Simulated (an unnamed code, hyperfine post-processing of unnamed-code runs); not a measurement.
**77Se NMR of paramagnetic MnSeO4**

Aim: the shifts that the unpaired electrons of Mn give to the NMR lines of 77Se and 17O in MnSeO4 at 298 K.

Calculated with the unnamed code; DFT, PBEsol+U, plane-wave PAW, default files (PAW set soft_2), collinear spin, scalar-relativistic.

### 1. The structure

It takes space group Cmcm (No. 63, orthorhombic). Conventional cell: a = 5.560 Å, b = 8.377 Å, c = 6.780 Å, α = 90.00°, β = 90.00°, γ = 90.00°. Se has 4 O at 1.64 to 1.68 Å nearest. Nearest to Mn lie 6 O at 2.12 to 2.23 Å. Nearest to O lie 1 Se at 1.68 Å and 2 Mn at 2.23 Å. Nearest to O lie 1 Se at 1.64 Å and 1 Mn at 2.12 Å. Farther neighbours and most contacts between anions are not listed.

The cell is a computed entry of the Materials Project; it need not be the form that is stable at ambient conditions. The atoms were relaxed beforehand at this level of theory at fixed cell, with all moments parallel.

### 2. All moments parallel

With all Mn moments parallel, the spin density at each nucleus is that of the fully magnetised paramagnet. A Hubbard U holds the open shell closer to the ion than the plain functional does, which changes how much spin reaches the ligands.

File input.yaml:

```yaml
crystal:
  lattice:
    - [2.7798821895, -4.1886008624, 0.0]
    - [2.7798821895, 4.1886008624, 0.0]
    - [0.0, 0.0, 6.78005036]
  atoms:
    - { symbol: Se, position: [0.3549076872, 0.6450923128, 0.75] }
    - { symbol: Se, position: [0.6450923128, 0.3549076872, 0.25] }
    - { symbol: Mn, position: [0.0, 0.0, 0.5], spin: 5.0 }
    - { symbol: Mn, position: [0.0, 0.0, 0.0], spin: 5.0 }
    - { symbol: O, position: [0.2828116808, 0.2297011683, 0.25] }
    - { symbol: O, position: [0.7171883192, 0.7702988317, 0.75] }
    - { symbol: O, position: [0.2509238234, 0.7490761766, 0.9543438037] }
    - { symbol: O, position: [0.7490761766, 0.2509238234, 0.0456561963] }
    - { symbol: O, position: [0.7702988317, 0.7171883192, 0.25] }
    - { symbol: O, position: [0.2297011683, 0.2828116808, 0.75] }
    - { symbol: O, position: [0.2509238234, 0.7490761766, 0.5456561963] }
    - { symbol: O, position: [0.7490761766, 0.2509238234, 0.4543438037] }
magnetization:
  spin_polarized: true
kpoints:
  mp_grid: { grid: [5, 5, 3] }
scf:
  lower_state_search: "off"
  occupations: { method: fermi_dirac, width: 0.02 }
hamiltonian:
  xc: pbesol
  hubbard: [{ species: Mn, l: d, u_eff: 5 }]
output:
  efg:
    contact_densities: true
    quadrupole_moments_barn: { Mn: 0.33, O: -0.02558 }
  forces: false
  write_density: true
  write_potential: true
  elf: true
  volumetric_format: npy
```

Run with:

```bash
dft run input.yaml --threads 4 --pin off --max-ram 8192MiB --backend cpu --events-out ev --progress --plain --runs-dir out
```

Numbers of over 12 decimals in the logs are rounded to 6 here.

The log of the run:

```text
[a pick of lines, long numbers rounded; other set-up, energy and force rows are left out]
Functional definition: PBEsol
Crystal: 12 atoms, lattice volume = 157.891 Å³
Basis set: ecut = 420 eV, 3095 PW (Γ)
Symmetry: 8 space group operations
Magnetic group: BNS 63.457 (UNI 555), of the structure as read, at distance tolerance 5.4e-5 Å
k-points: 18 of 75
Functional: x = pbesol(κ = 0.804, μ = 0.123457), c = pbesol(β = 0.046)
SCF iter   1: F=—  HF=-23078.149906 eV  |F-HF|=—  |Δ(HF+E_count)|=         —  Δρ=1.74e-1 (↑8.63e-2 ↓1.74e-1)  dr2=1.37e2  dr2_m=3.63e0  M=7.878 μB ∫|m|=7.879 μB  β_m=0.30  ethr=3.10e-3  ⟨swp⟩=6.0  Hψ=9469  notcnv=0  defer=17
preconditioner: auto → Kerker (q_TF=auto, 2.569 Å⁻¹)  [metal: Δε(μ)=0.002 eV  Ē_g=13.367 eV  σ=0.020 eV  W_gap=0.03  n_scr=44 (ndim 8)  ℏωp=25.4 eV  f_vac=0.071  D(μ)=17.82/eV (n_scr^D=248)]
SCF iter   2: F=—  HF=-23066.369162 eV  |F-HF|=—  |Δ(HF+E_count)|=    1.18e1  Δρ=4.39e-2 (↑4.39e-2 ↓4.10e-2)  dr2=1.55e1  dr2_m=1.11e-1  M=10.000 μB ∫|m|=10.002 μB  β_m=0.30  ethr=3.10e-3  ⟨swp⟩=3.6  Hψ=6174  notcnv=0  defer=290
preconditioner: auto → Resta (q_TF=auto, 2.569 Å⁻¹)  ε∞=4.3  [insulator: Δε(μ)=2.683 eV  Ē_g=13.938 eV  σ=0.020 eV  W_gap=1.00  n_scr=44 (ndim 8)  ℏωp=25.4 eV  f_vac=0.068  D(μ)=0.00/eV (n_scr^D=0)  ε∞_Penn≈4.3]
SCF iter   3: F=—  HF=-23063.354379 eV  |F-HF|=—  |Δ(HF+E_count)|=    3.01e0  Δρ=2.58e-2 (↑2.58e-2 ↓2.32e-2)  dr2=5.48e0  dr2_m=6.73e-2  M=10.000 μB ∫|m|=10.002 μB  β_m=0.30  ethr=3.10e-3  ⟨swp⟩=2.7  Hψ=4396  notcnv=0  defer=287
SCF iter   4: F=—  HF=-23062.475760 eV  |F-HF|=—  |Δ(HF+E_count)|=   8.79e-1  Δρ=1.79e-2 (↑1.79e-2 ↓1.67e-2)  dr2=2.41e0  dr2_m=3.25e-2  M=10.000 μB ∫|m|=10.004 μB  β_m=0.60  ethr=3.10e-3  ⟨swp⟩=2.2  Hψ=3374  notcnv=0  defer=271
SCF iter   5: F=—  HF=-23061.986559 eV  |F-HF|=—  |Δ(HF+E_count)|=   4.89e-1  Δρ=3.48e-3 (↑3.35e-3 ↓3.48e-3)  dr2=6.85e-2  dr2_m=1.22e-3  M=10.000 μB ∫|m|=10.012 μB  β_m=0.68  ethr=2.19e-3  ⟨swp⟩=4.0  Hψ=5350  notcnv=0  defer=239
SCF iter   6: F=—  HF=-23062.006388 eV  |F-HF|=—  |Δ(HF+E_count)|=   1.98e-2  Δρ=2.06e-3 (↑2.06e-3 ↓1.55e-3)  dr2=1.87e-2  dr2_m=3.70e-4  M=10.000 μB ∫|m|=10.014 μB  β_m=0.75  ethr=6.22e-5  ⟨swp⟩=4.0  Hψ=5493  notcnv=0  defer=231
SCF iter   7: F=—  HF=-23062.008990 eV  |F-HF|=—  |Δ(HF+E_count)|=   2.60e-3  Δρ=8.17e-4 (↑8.17e-4 ↓7.77e-4)  dr2=3.57e-3  dr2_m=3.03e-5  M=10.000 μB ∫|m|=10.015 μB  β_m=0.70  ethr=1.70e-5  ⟨swp⟩=3.0  Hψ=4197  notcnv=0  defer=231
SCF iter   8: F=—  HF=-23062.009356 eV  |F-HF|=—  |Δ(HF+E_count)|=   3.66e-4  Δρ=3.41e-4 (↑3.41e-4 ↓3.22e-4)  dr2=7.62e-4  dr2_m=1.67e-5  M=10.000 μB ∫|m|=10.015 μB  β_m=0.77  ethr=3.24e-6  ⟨swp⟩=2.0  Hψ=3905  notcnv=0  defer=231
SCF iter   9: F=—  HF=-23062.009881 eV  |F-HF|=—  |Δ(HF+E_count)|=   5.25e-4  Δρ=1.15e-4 (↑1.04e-4 ↓1.15e-4)  dr2=1.02e-4  dr2_m=5.80e-7  M=10.000 μB ∫|m|=10.015 μB  β_m=0.79  ethr=6.92e-7  ⟨swp⟩=2.0  Hψ=3681  notcnv=0  defer=231
SCF iter  10: F=—  HF=-23062.010001 eV  |F-HF|=—  |Δ(HF+E_count)|=   1.20e-4  Δρ=7.73e-5 (↑7.73e-5 ↓3.96e-5)  dr2=1.08e-5  dr2_m=3.11e-6  M=10.000 μB ∫|m|=10.015 μB  β_m=0.81  ethr=9.23e-8  ⟨swp⟩=2.0  Hψ=4261  notcnv=0  defer=231
SCF iter  11: F=—  HF=-23062.010020 eV  |F-HF|=—  |Δ(HF+E_count)|=   1.87e-5  Δρ=2.03e-5 (↑1.43e-5 ↓2.03e-5)  dr2=2.66e-6  dr2_m=6.54e-8  M=10.000 μB ∫|m|=10.015 μB  β_m=0.85  ethr=9.80e-9  ⟨swp⟩=2.0  Hψ=4402  notcnv=0  defer=231
SCF iter  12: F=—  HF=-23062.010024 eV  |F-HF|=—  |Δ(HF+E_count)|=   4.53e-6  Δρ=1.28e-5 (↑1.28e-5 ↓7.16e-6)  dr2=5.35e-7  dr2_m=2.08e-8  M=10.000 μB ∫|m|=10.015 μB  β_m=0.85  ethr=2.42e-9  ⟨swp⟩=2.0  Hψ=4327  notcnv=0  defer=231
SCF iter  13: F=-23062.010025 eV  HF=-23062.010025 eV  |F-HF|=7.42e-8  |Δ(HF+E_count)|=   5.31e-7  Δρ=4.82e-6 (↑4.82e-6 ↓3.60e-6)  dr2=9.22e-8  dr2_m=5.60e-9  M=10.000 μB ∫|m|=10.015 μB  ethr=9.09e-11  ⟨swp⟩=10.2  Hψ=11138  notcnv=0
SCF 1 converged in 13 iterations: F = -23062.010025 eV  dr2 = 9.22e-8
SCF converged after 13 iterations
Magnetization: 10.0000 μB (60.0000 up, 50.0000 down)
Absolute magnetization: 10.0124 μB (∫|ρ↑−ρ↓|, with the PAW one-centre terms)
Per-site moments (μB) at R_I (Å): [(0.012526, 0.675078), (0.012526, 0.675078), (4.217651, 0.876443), (4.217651, 0.876443), (0.027749, 0.693014), (0.027749, 0.693014), (0.013536, 0.675078), (0.013536, 0.675078), (0.027749, 0.693014), (0.027749, 0.693014), (0.013536, 0.675078), (0.013536, 0.675078)]
Free energy (F): -23062.010025 eV
Fermi energy:    7.092833 eV
--- PAW observables at the nuclei: V_zz in 10²¹ V/m², potentials from the cell's mean, atoms counted from 1 ---
  atom   1  Se V_zz =    -1.636245   η = 0.9042   by run symmetry: allowed
            electrostatic potential = -4704.000334 V   contact ρ = 262364.651134 e/Å³   contact ρ_s (e/Å³): all electrons +2.832550, valence +2.730878
  atom   2  Se V_zz =    -1.636245   η = 0.9042   by run symmetry: allowed
            electrostatic potential = -4704.000334 V   contact ρ = 262364.651134 e/Å³   contact ρ_s (e/Å³): all electrons +2.832550, valence +2.730878
  atom   3  Mn V_zz =    -2.557662   η = 0.4002   by run symmetry: allowed   C_q = -20.4085 MHz
            electrostatic potential = -3026.201027 V   contact ρ = 87572.312878 e/Å³   contact ρ_s (e/Å³): all electrons -4.651632, valence +5.388924
  atom   4  Mn V_zz =    -2.557662   η = 0.4002   by run symmetry: allowed   C_q = -20.4085 MHz
            electrostatic potential = -3026.201027 V   contact ρ = 87572.312878 e/Å³   contact ρ_s (e/Å³): all electrons -4.651632, valence +5.388924
  atom   5  O  V_zz =   +16.688676   η = 0.2548   by run symmetry: allowed   C_q = -10.3223 MHz
            electrostatic potential = -620.440849 V   contact ρ = 2145.316962 e/Å³   contact ρ_s (e/Å³): all electrons +0.897683, valence +0.924054
  atom   6  O  V_zz =   +16.688676   η = 0.2548   by run symmetry: allowed   C_q = -10.3223 MHz
            electrostatic potential = -620.440849 V   contact ρ = 2145.316962 e/Å³   contact ρ_s (e/Å³): all electrons +0.897683, valence +0.924054
  atom   7  O  V_zz =   +17.447439   η = 0.2265   by run symmetry: allowed   C_q = -10.7916 MHz
            electrostatic potential = -620.791377 V   contact ρ = 2146.184095 e/Å³   contact ρ_s (e/Å³): all electrons +0.485193, valence +0.496172
  atom   8  O  V_zz =   +17.447439   η = 0.2265   by run symmetry: allowed   C_q = -10.7916 MHz
            electrostatic potential = -620.791377 V   contact ρ = 2146.184095 e/Å³   contact ρ_s (e/Å³): all electrons +0.485193, valence +0.496172
  atom   9  O  V_zz =   +16.688676   η = 0.2548   by run symmetry: allowed   C_q = -10.3223 MHz
            electrostatic potential = -620.440849 V   contact ρ = 2145.316962 e/Å³   contact ρ_s (e/Å³): all electrons +0.897683, valence +0.924054
  atom  10  O  V_zz =   +16.688676   η = 0.2548   by run symmetry: allowed   C_q = -10.3223 MHz
            electrostatic potential = -620.440849 V   contact ρ = 2145.316962 e/Å³   contact ρ_s (e/Å³): all electrons +0.897683, valence +0.924054
  atom  11  O  V_zz =   +17.447439   η = 0.2265   by run symmetry: allowed   C_q = -10.7916 MHz
            electrostatic potential = -620.791377 V   contact ρ = 2146.184095 e/Å³   contact ρ_s (e/Å³): all electrons +0.485193, valence +0.496172
  atom  12  O  V_zz =   +17.447439   η = 0.2265   by run symmetry: allowed   C_q = -10.7916 MHz
            electrostatic potential = -620.791377 V   contact ρ = 2146.184095 e/Å³   contact ρ_s (e/Å³): all electrons +0.485193, valence +0.496172
--- Band table (eV; the first three rows and the last of 36) ---
  k-point 0 ↑: bands = ["-73.8193", "-73.8187", "-44.3985", "-44.3984", "-44.3978", "-44.3978", "-44.3913", "-44.3913", "-44.3438", "-44.3438", "-44.3408", "-44.3408", "-42.7262", "-42.7123", "-42.7076", "-42.7058", "-42.6672", "-42.6662", "-16.0059", "-15.7649", "-12.5743", "-12.3877", "-12.3406", "-12.3022", "-12.2256", "-12.1966", "-4.9669", "-4.3236", "-1.0842", "-1.0241", "-0.9882", "-0.6385", "-0.3086", "-0.120 [...]
  k-point 1 ↑: bands = ["-73.8191", "-73.8187", "-44.3985", "-44.3984", "-44.3978", "-44.3978", "-44.3913", "-44.3913", "-44.3438", "-44.3438", "-44.3408", "-44.3408", "-42.7228", "-42.7158", "-42.7071", "-42.7062", "-42.6670", "-42.6665", "-15.9491", "-15.8289", "-12.4866", "-12.3763", "-12.3527", "-12.3306", "-12.2424", "-12.2367", "-4.8109", "-4.4901", "-0.9204", "-0.9100", "-0.8889", "-0.7144", "-0.5559", "-0.460 [...]
  k-point 2 ↑: bands = ["-73.8193", "-73.8187", "-44.3985", "-44.3984", "-44.3978", "-44.3978", "-44.3913", "-44.3913", "-44.3438", "-44.3438", "-44.3408", "-44.3408", "-42.7262", "-42.7123", "-42.7076", "-42.7058", "-42.6672", "-42.6663", "-15.9623", "-15.7731", "-12.5386", "-12.4407", "-12.3992", "-12.2955", "-12.2389", "-12.2317", "-4.7425", "-4.3161", "-1.1520", "-0.9501", "-0.9466", "-0.6254", "-0.4188", "-0.001 [...]
  k-point 17 ↓: bands = ["-68.7740", "-68.7735", "-44.3885", "-44.3884", "-44.3877", "-44.3876", "-44.3836", "-44.3836", "-44.3349", "-44.3349", "-44.3313", "-44.3312", "-37.7688", "-37.7593", "-37.7472", "-37.7458", "-37.7076", "-37.7070", "-15.7727", "-15.7267", "-12.4254", "-12.3767", "-12.3092", "-12.2827", "-12.2490", "-12.2243", "-4.2802", "-4.1878", "-0.7566", "-0.6448", "-0.0789", "-0.0009", "0.0701", "0.1523 [...]
Occupation matrices written to <dir>
```

Elapsed: 13 s, on 4 threads of Arm Neoverse V1, shared host; peak memory 0.86 GiB.

The cell holds 10.00 μB on 2 Mn, so S = 2.50. The contact field is B = (2μ₀/3) μB ρ_s, 7.769 T for 1 e/Å³, and A_iso = γB/(2πS) sums over all ions. The valence part leaves out the polarisation of the shells that the files keep in the core (H has none; for Li and Na most or all inner electrons count as valence):

```
site  atom  atoms in cell               links to Mn  field (T)  valence part (T)  A_iso (MHz)
  Se     1              2        no Mn within 3.2 Å       22.0              21.2         71.8
O(1)     5              4  bonded to 2 Mn at 2.23 Å       6.97              7.18        -16.1
O(2)     7              4  bonded to 1 Mn at 2.12 Å       3.77              3.85        -8.71
```

Spin density in the bc plane of the conventional cell at fractional x = 0.000, with atoms of Se and Mn and O within 0.2 Å of it.

Values in e/Å³, 10 rows by 16 columns, each cell a mean:
```
3.1 0.5 0.0 0.0 0.0 0.0 0.0 0.0 0.0 0.0 0.0 0.0 0.0 0.0 0.2 2.1
0.1 0.1 0.0 0.0 0.0 0.0 0.0 0.0 0.0 0.0 0.0 0.0 0.0 0.0 0.0 0.1
0.0 0.0 0.0 0.0 0.0 0.0 0.0 0.0 0.0 0.0 0.0 0.0 0.0 0.0 0.0 0.0
0.3 0.1 0.0 0.0 0.0 0.0 0.0 0.0 0.0 0.0 0.0 0.0 0.0 0.0 0.1 0.2
4.7 0.7 0.0 0.0 0.0 0.0 0.0 0.0 0.0 0.0 0.0 0.0 0.0 0.0 0.3 3.2
3.0 0.5 0.0 0.0 0.0 0.0 0.0 0.0 0.0 0.0 0.0 0.0 0.0 0.0 0.2 2.1
0.1 0.1 0.0 0.0 0.0 0.0 0.0 0.0 0.0 0.0 0.0 0.0 0.0 0.0 0.0 0.1
0.0 0.0 0.0 0.0 0.0 0.0 0.0 0.0 0.0 0.0 0.0 0.0 0.0 0.0 0.0 0.0
0.3 0.1 0.0 0.0 0.0 0.0 0.0 0.0 0.0 0.0 0.0 0.0 0.0 0.0 0.1 0.2
4.7 0.7 0.0 0.0 0.0 0.0 0.0 0.0 0.0 0.0 0.0 0.0 0.0 0.0 0.3 3.2
```
Columns run along b (8.4 Å), rows up along c (6.8 Å), edges of the conventional cell, whose origin can differ from the input's. Atoms in or near the plane, at fractional coordinates: Se at (0.65, 0.75), Se at (0.35, 0.25), Mn at (0.00, 0.50), Mn at (0.00, 0.00), O at (0.75, 0.95), O at (0.25, 0.05), O at (0.75, 0.55), O at (0.25, 0.45).

### 3. Reversing single moments

Above the ordering point the moments are not free: their couplings set the Weiss constant, which scales every shift. Reversing one ion measures these couplings, and shows at once how much of each shift that ion sends.

input.yaml, as its differences from that of step 2:

```diff
@@ -8,4 +8,4 @@
     - { symbol: Se, position: [0.6450923128, 0.3549076872, 0.25] }
-    - { symbol: Mn, position: [0.0, 0.0, 0.5], spin: 5.0 }
-    - { symbol: Mn, position: [0.0, 0.0, 0.0], spin: 5.0 }
+    - { symbol: Mn, position: [0.0, 0.0, 0.5], spin: -4.2 }
+    - { symbol: Mn, position: [0.0, 0.0, 0.0], spin: 4.2 }
     - { symbol: O, position: [0.2828116808, 0.2297011683, 0.25] }
@@ -33,5 +33 @@
   forces: false
-  write_density: true
-  write_potential: true
-  elf: true
-  volumetric_format: npy
```

The log of the run:

```text
[a pick of lines, long numbers rounded; other set-up, energy and force rows are left out]
[...]
atom   1  Se V_zz =    -1.589728   η = 0.9478   by run symmetry: allowed
[...]
atom   2  Se V_zz =    -1.589728   η = 0.9478   by run symmetry: allowed
[...]
atom   3  Mn V_zz =    -2.559753   η = 0.4005   by run symmetry: allowed   C_q = -20.4252 MHz
[...]
atom   4  Mn V_zz =    -2.559789   η = 0.4005   by run symmetry: allowed   C_q = -20.4255 MHz
[...]
atom   5  O  V_zz =   +16.659456   η = 0.2592   by run symmetry: allowed   C_q = -10.3042 MHz
[...]
atom   6  O  V_zz =   +16.659456   η = 0.2592   by run symmetry: allowed   C_q = -10.3042 MHz
[...]
atom   7  O  V_zz =   +17.446222   η = 0.2276   by run symmetry: allowed   C_q = -10.7909 MHz
[...]
atom   8  O  V_zz =   +17.446222   η = 0.2276   by run symmetry: allowed   C_q = -10.7909 MHz
[...]
atom   9  O  V_zz =   +16.659456   η = 0.2592   by run symmetry: allowed   C_q = -10.3042 MHz
[...]
atom  10  O  V_zz =   +16.659456   η = 0.2592   by run symmetry: allowed   C_q = -10.3042 MHz
[...]
atom  11  O  V_zz =   +17.446208   η = 0.2276   by run symmetry: allowed   C_q = -10.7909 MHz
[...]
atom  12  O  V_zz =   +17.446208   η = 0.2276   by run symmetry: allowed   C_q = -10.7909 MHz
[...]
Occupation matrices written to <dir>
```

Wall time 13 s (4 threads); peak memory 0.93 GiB.

The parallel state has -23062.0100 eV at zero smearing. Each flip reverses one ion with all its periodic images. It gives an energy and, by half the change of the contact field, the share of that set of ions in each shift at 298 K (ppm; atoms of one site can get unlike shares):

```
atom reversed  energy (eV)  change (meV)     Se   O(1)          O(2)
          Mn3  -23062.0278         -17.7  57900  18300  1700 / 18100
```

In mean-field theory Θ = ΔE (S + 1) / (6 S k_B): Θ = -48 K. Couplings between an ion and its own images are missing, but in this cell they lie beyond the nearest magnetic neighbours. Θ = 0 is used for the shifts.

### 4. The ladder of functionals

Spin transfer to the ligands hangs on how far the functional delocalises the open shell, so other levels show how much the fields depend on it.

Contact fields (T) with all moments parallel; times on 4 threads of Arm Neoverse V1, shared host. B3LYP ran on a 3×3×2 mesh, against 5×5×3 for the first row.

```
            level  moment (μB)  time    Se  O(1)  O(2)
PBEsol +U Mn 5 eV        10.00  13 s  22.0  6.97  3.77
PBEsol +U Mn 3 eV        10.00  11 s  26.8  8.00  4.33
            B3LYP        10.00  44 s  24.6  9.14  5.07
```

### 5. Scaling to the paramagnet

The shift is δ = B · g μB (S + 1) / (3 k_B (T − Θ)) with g = 2; at 298 K and Θ = 0 K one tesla gives 5260 ppm. The anisotropy is a sum over point dipoles on the Mn ions, scaled alike; on atoms bound to Mn, spin in their own p shell adds an anisotropy that this leaves out.

```
site  nucleus  δ_iso (ppm)  with the calculated Θ  reduced anisotropy (ppm)  asymmetry
  Se     77Se       116000                  99700                      -719       0.76
O(1)      17O        36700                  31600                     -4080       0.42
O(2)      17O        19800                  17100                      4710       0.09
```

The reduced anisotropy is δ_zz − δ_iso, with zz the principal value farthest from δ_iso. The Weiss constant adds its own doubt: exchange couplings from semilocal functionals with a U can miss even their sign, and a Θ lower by 100 K would lower every shift by 25 %.

### 6. Results

```yaml
spin_of_mn: 2.50
weiss_constant_mean_field_rough_not_used: -48 K
77se_contact_shift_at_298_k_theta_0_k: 116000 ppm
17o_contact_shift_at_298_k_theta_0_k: 36700, 19800 ppm
```

At 298 K the Mn moments shift 77Se on Se by 116000 ppm, 17O on O(1) by 36700 ppm and 17O on O(2) by 19800 ppm, scaled with a pure Curie law. No measured Weiss constant is at hand, and the one from single flips is too rough to scale with, so the shifts are given for a pure Curie law; each 30 K of Θ would move them by about 10 %. The calculated Θ of -48 K would multiply them by 0.86. Over the levels shown that keep the moment, the field at Se runs from 22.0 T (PBEsol +U Mn 5 eV) to 26.8 T (PBEsol +U Mn 3 eV). 2 further runs of this session (trial settings, or flips that did not finish) are not shown. All this holds only well above the ordering temperature and the strongest exchange, neither of which is computed. The orbital (chemical) shift and the pseudocontact shift from g anisotropy are not included. For anions bound to the magnetic ion the point-dipole anisotropy lacks the spin in their own p orbitals, and their lines are broad and relax fast. The dipole sum is for a spherical crystallite; bulk susceptibility, which broadens real lines, and quadrupolar couplings are left out.

[Logs are printed without paths, hosts, clocks, repeated set-up lines and the standing remarks that a program may print on its own settings, such as how far it seeks lower states.]

[Hosts, paths, dates, database ids (printed as entryN), source tags and the programs' standing remarks are cut or masked in the printed files.]
